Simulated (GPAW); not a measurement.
## HgS (Cinnabar): changed settings of a GW run in GPAW

What do changed inputs do to GW on HgS (Cinnabar)?

Method: PBE and many-body steps on it, plane waves, in GPAW 26.7.0.

## Step 1: The structure

It takes space group P3_221 (No. 154, trigonal). Conventional cell: a = 4.145 Å, b = 4.145 Å, c = 9.496 Å, α = 90.00°, β = 90.00°, γ = 120.00°. Nearest to Hg lie 2 S at 2.37 Å. S has 2 Hg at 2.37 Å nearest. Farther neighbours and most contacts between anions are not listed.

Structure file:

```cif
data_structure
_symmetry_space_group_name_H-M 'P 1'
_symmetry_Int_Tables_number 1
_cell_length_a 4.1450
_cell_length_b 4.1450
_cell_length_c 9.4960
_cell_angle_alpha 90.000
_cell_angle_beta 90.000
_cell_angle_gamma 120.000
_cell_volume 141.29
loop_
_atom_site_label
_atom_site_type_symbol
_atom_site_fract_x
_atom_site_fract_y
_atom_site_fract_z
_atom_site_occupancy
Hg1 Hg 0.71980 0.00000 0.66667 1
Hg2 Hg 0.00000 0.71980 0.33333 1
Hg3 Hg 0.28020 0.28020 0.00000 1
S4 S 0.48890 0.00000 0.16667 1
S5 S 0.00000 0.48890 0.83333 1
S6 S 0.51110 0.51110 0.50000 1
```

The cell and positions come from the Crystallography Open Database and are kept as given unless a step says otherwise. Spin-orbit coupling is left out unless a step names it.

## Step 2: Base

This step: GPAW 26.7.0; G0W0 on PBE, plane waves, PAW.

G0W0 replaces the xc potential by the self-energy, built once from these orbitals. Only a window of levels is corrected, while the sums run over the empty bands that the input names.

Input file run.py:

```python
import json
import numpy as np
from gpaw.mpi import world
from gpaw.response.g0w0 import G0W0

gw = G0W0('full.gpw',
    filename='gw',
    kpts=[0],
    bands=(34, 38),
    ecut=50,
    nbands=113,
    integrate_gamma='WS',
    mpa={'npoles': 4, 'wrange': [0, 40], 'varpi': 20.0, 'eta0': 0.01, 'eta_rest': 1.0, 'alpha': 1})
gw.calculate()
res = {mode: {k: v for k, v in r.items() if k != 'sigma_eskwn'}
       for mode, r in gw.all_results.items()}

if world.rank == 0:
    with open('result.json', 'w') as f:
        json.dump(res, f, default=lambda x: x.tolist())
```

Launch:

```console
$ mpirun -n 4 gpaw python run.py
```

Numbers of over 12 decimals in the logs are rounded to 6 here.

What it wrote:

```text
Using integrator: PointIntegrator
FrequencyGridDescriptor(from 0.000+0.010j to 40.000+20.000j eV, 8 points)
Nonperiodic BCs:  [False False False]
Using integrator: PointIntegrator
FrequencyGridDescriptor(from 0.000+0.010j to 40.000+20.000j eV, 8 points)
Nonperiodic BCs:  [False False False]
  ___  _ _ _
 |   || | | |
 | | || | | |
 |__ ||_____|
 |___|

BZ k-points: Symmetries present (total): 2

  [... matrices ...]
18 k-points: 3 x 3 x 2 Monkhorst-Pack grid + [0.000000,0.000000,1/4]
8 k-points in the irreducible part of the Brillouin zone
       k-points in crystal coordinates                weights
   0:     0.00000000    0.00000000    0.00000000          1/18
   1:     0.00000000    0.00000000    0.50000000          1/18
   2:     0.33333333   -0.33333333    0.00000000          2/18
   3:     0.33333333   -0.33333333    0.50000000          2/18
   4:     0.33333333    0.00000000    0.00000000          4/18
   5:     0.33333333    0.00000000    0.50000000          4/18
   6:     0.33333333    0.33333333    0.00000000          2/18
   7:     0.33333333    0.33333333    0.50000000          2/18

Distributing spins, k-points and bands (1 x 1 x 4) over 4 processes
Number of blocks: 1

Quasi particle states:
k-points (IBZ indices): [0]
Band range: (34, 38)
  [... matrices ...]
Computational parameters:
Plane wave cut-off: 50 eV
Number of bands: 113
Coulomb cutoff: None
Broadening: 0.1 eV

fxc modes: GW
Kernel: RPA
Using multipole approximation:
  Number of poles: 4
  Energy range: Re(E[-1]) = 1.470 Hartree
  Imaginary range: Im(E[-1]) = 0.735 Hartree
  Imaginary shift: Im(E[1]) = 0.037 Hartree
  Imaginary Origin shift: Im(E[0])= 0.000 Hartree
Summing all q:

Calculating screened Coulomb potential
No Coulomb truncation
FrequencyGridDescriptor(from 0.000+0.010j to 40.000+20.000j eV, 8 points)
Removing empty qpoint cache files...

Calculating chi0 body with:
    Ground state adapter containing:
    Number of spins: 1
    Number of kpoints: 18
    Number of irreducible kpoints: 8
    Number of completely occupied states: 36
    Number of partially occupied states: 36
    Occupied states memory: 11.6279296875 M / cpu

    Linear response parametrization:
    q_c: [0.0, 0.0, 0.0]
    Number of frequency points: 8
    Planewave cutoff: 50.0
    Number of bands: 113
    Number of planewaves: 113
    Broadening (eta): 1e-06
    comm.size: 4
    kncomm.size: 4
    blockcomm.size: 1

    Memory estimate of potentially large arrays:
        chi0_wGG: 1.558716 M / cpu
Integrating chi0 body.

Symmetries of q_c:
    Direct symmetries (Uq -> q): 2
    Indirect symmetries (TUq -> q): 2
In total 4 allowed symmetries.

  [... matrices ...]
8 groups of equivalent kpoints. 55.555556% reduction.

Integral kind: response function
Integrating chi0 head and wings.

Symmetries of q_c:
    Direct symmetries (Uq -> q): 2
    Indirect symmetries (TUq -> q): 2
In total 4 allowed symmetries.

  [... matrices ...]
8 groups of equivalent kpoints. 55.555556% reduction.

Integral kind: response function wings

Calculating chi0 body with:
    Ground state adapter containing:
    Number of spins: 1
    Number of kpoints: 18
    Number of irreducible kpoints: 8
    Number of completely occupied states: 36
    Number of partially occupied states: 36
    Occupied states memory: 11.6279296875 M / cpu

[... the further q-points ...]

Results:
f:      Occupation numbers
eps:     KS-eigenvalues [eV]
vxc:     KS vxc [eV]
exx:     Exact exchange [eV]
sigma:   Self-energies [eV]
dsigma:  Self-energy derivatives
Z:       Renormalization factors
qp:      QP-energies [eV]

k-point 0 (0): (0.000, 0.000, 0.000)                GW
band       f     eps     vxc     exx   sigma  dsigma       Z      qp
                                                                   GW
  34   1.000   4.734 -17.884 -20.786   2.906  -0.325   0.755   4.738
  35   1.000   4.734 -17.884 -20.786   2.906  -0.325   0.755   4.738
  36   0.000   6.205 -18.389 -15.208  -2.136  -0.279   0.782   7.022
  37   0.000   8.138 -13.668  -9.554  -3.223  -0.269   0.788   8.840
```

It took 43 s on 4 MPI ranks of Arm Neoverse V1, shared host; peak memory 1.4 GiB.

This step gave:

```
G0W0 gap on the points computed              : 2.284 eV
least direct G0W0 gap on the computed points : 2.284 eV
Z at the valence top                         : 0.7549
Z at the conduction bottom                   : 0.7819
starting gap on the mesh                     : 1.470 eV
k of the valence top                         : 0, 0, 0
k of the conduction bottom                   : 0, 0, 0
```

The gap on the mesh goes from 1.47 eV to 2.28 eV, a correction of +0.81 eV.

## Step 3: Number of poles

Changes to run.py since step 2:

```diff
@@ -12,3 +12,3 @@
     integrate_gamma='WS',
-    mpa={'npoles': 4, 'wrange': [0, 40], 'varpi': 20.0, 'eta0': 0.01, 'eta_rest': 1.0, 'alpha': 1})
+    mpa={'npoles': 6, 'wrange': [0, 60], 'varpi': 20.0, 'eta0': 0.01, 'eta_rest': 1.0, 'alpha': 1})
 gw.calculate()
```

Launch:

```console
$ mpirun -n 4 gpaw python run.py
```

What it wrote:

```text
Using integrator: PointIntegrator
FrequencyGridDescriptor(from 0.000+0.010j to 60.000+20.000j eV, 12 points)
Nonperiodic BCs:  [False False False]
Using integrator: PointIntegrator
FrequencyGridDescriptor(from 0.000+0.010j to 60.000+20.000j eV, 12 points)
Nonperiodic BCs:  [False False False]
  ___  _ _ _
 |   || | | |
 | | || | | |
 |__ ||_____|
 |___|

BZ k-points: Symmetries present (total): 2

  [... matrices ...]
18 k-points: 3 x 3 x 2 Monkhorst-Pack grid + [0.000000,0.000000,1/4]
8 k-points in the irreducible part of the Brillouin zone
       k-points in crystal coordinates                weights
   0:     0.00000000    0.00000000    0.00000000          1/18
   1:     0.00000000    0.00000000    0.50000000          1/18
   2:     0.33333333   -0.33333333    0.00000000          2/18
[...]
6:     0.33333333    0.33333333    0.00000000          2/18
   7:     0.33333333    0.33333333    0.50000000          2/18

Distributing spins, k-points and bands (1 x 1 x 4) over 4 processes
Number of blocks: 1

Quasi particle states:
k-points (IBZ indices): [0]
Band range: (34, 38)
  [... matrices ...]
Computational parameters:
Plane wave cut-off: 50 eV
Number of bands: 113
Coulomb cutoff: None
Broadening: 0.1 eV

fxc modes: GW
Kernel: RPA
Using multipole approximation:
  Number of poles: 6
  Energy range: Re(E[-1]) = 2.205 Hartree
  Imaginary range: Im(E[-1]) = 0.735 Hartree
  Imaginary shift: Im(E[1]) = 0.037 Hartree
  Imaginary Origin shift: Im(E[0])= 0.000 Hartree
Summing all q:

Calculating screened Coulomb potential
No Coulomb truncation
FrequencyGridDescriptor(from 0.000+0.010j to 60.000+20.000j eV, 12 points)
Removing empty qpoint cache files...

Calculating chi0 body with:
    Ground state adapter containing:
    Number of spins: 1
    Number of kpoints: 18
    Number of irreducible kpoints: 8
    Number of completely occupied states: 36
    Number of partially occupied states: 36
    Occupied states memory: 11.6279296875 M / cpu

    Linear response parametrization:
    q_c: [0.0, 0.0, 0.0]
    Number of frequency points: 12
    Planewave cutoff: 50.0
    Number of bands: 113
    Number of planewaves: 113
    Broadening (eta): 1e-06
    comm.size: 4
    kncomm.size: 4
    blockcomm.size: 1

    Memory estimate of potentially large arrays:
        chi0_wGG: 2.338074 M / cpu
Integrating chi0 body.

Symmetries of q_c:
    Direct symmetries (Uq -> q): 2
    Indirect symmetries (TUq -> q): 2
In total 4 allowed symmetries.

  [... matrices ...]
8 groups of equivalent kpoints. 55.555556% reduction.

Integral kind: response function
Integrating chi0 head and wings.

Symmetries of q_c:
    Direct symmetries (Uq -> q): 2
    Indirect symmetries (TUq -> q): 2
In total 4 allowed symmetries.

  [... matrices ...]
8 groups of equivalent kpoints. 55.555556% reduction.

Integral kind: response function wings

Calculating chi0 body with:
    Ground state adapter containing:
    Number of spins: 1
    Number of kpoints: 18
    Number of irreducible kpoints: 8
    Number of completely occupied states: 36
    Number of partially occupied states: 36
    Occupied states memory: 11.6279296875 M / cpu

[... the further q-points ...]

Results:
f:      Occupation numbers
eps:     KS-eigenvalues [eV]
vxc:     KS vxc [eV]
exx:     Exact exchange [eV]
sigma:   Self-energies [eV]
dsigma:  Self-energy derivatives
Z:       Renormalization factors
qp:      QP-energies [eV]

k-point 0 (0): (0.000, 0.000, 0.000)                GW
band       f     eps     vxc     exx   sigma  dsigma       Z      qp
                                                                   GW
  34   1.000   4.734 -17.884 -20.786   2.901  -0.325   0.755   4.734
  35   1.000   4.734 -17.884 -20.786   2.901  -0.325   0.755   4.734
  36   0.000   6.205 -18.389 -15.208  -2.135  -0.278   0.783   7.023
  37   0.000   8.138 -13.668  -9.554  -3.222  -0.269   0.788   8.840
```

Run time: 46 s. Hardware: 4 MPI ranks; peak memory 1.3 GiB; 3 min of CPU time.

This step gave:

```yaml
g0w0_gap_on_the_points_computed: 2.289 eV
least_direct_g0w0_gap_on_the_computed_points: 2.289 eV
z_at_the_valence_top: 0.7549
z_at_the_conduction_bottom: 0.7826
starting_gap_on_the_mesh: 1.470 eV
k_of_the_valence_top: 0, 0, 0
k_of_the_conduction_bottom: 0, 0, 0
```

Against G0W0 in GPAW (3×3×2 mesh, 113 bands, screening to 50 eV, multipole), the gap moves by +0.005 eV.

## Step 4: Side by side

Times are wall times on 4 MPI ranks of Arm Neoverse V1, shared host, good to a factor of about two.

| run | mesh | bands | screening cutoff (eV) | DFT gap (eV) | gap on the mesh (eV) | direct (eV) | time |
| --- | --- | --- | --- | --- | --- | --- | --- |
| base | 3×3×2 | 113 | 50 | 1.470 | 2.284 | 2.284 | 43 s |
| number of poles | 3×3×2 | 113 | 50 | 1.470 | 2.289 | 2.289 | 46 s |

## Step 5: Results

| Property | Result |
| --- | --- |
| base | 2.284 eV |
| number of poles | 2.289 eV |
| known limits | not at the basis limit; no spin-orbit coupling; coarse k mesh |

Number of poles: +0.005 eV against base. Bands and cutoff are finite, so the gap is not at the basis limit. The miss can reach some tenths of an eV and take either sign; the mesh is an error of its own. These stock PAW sets were not made for GW. In the G0W0 runs levels were corrected at 1 k point alone, so a gap called «on the mesh» is the least over those, and an edge elsewhere would be missed. The 3×3×2 mesh is coarse for this cell, which bears on the long-range parts of exchange and screening. The many-body steps are scalar-relativistic: spin-orbit coupling is not in them.

[Paths, hosts, dates, memory and timing lines, banners, echoed tables and standing remarks are left out of the program output.]

[Logs are printed without paths, hosts, clocks, repeated set-up lines and the standing remarks that a program may print on its own settings, such as how far it seeks lower states.]

[Runs of the session that timed out or met a known fault of the program may be left out.]

[Hosts, paths, dates, database ids (printed as entryN), source tags and the programs' standing remarks are cut or masked in the printed files.]
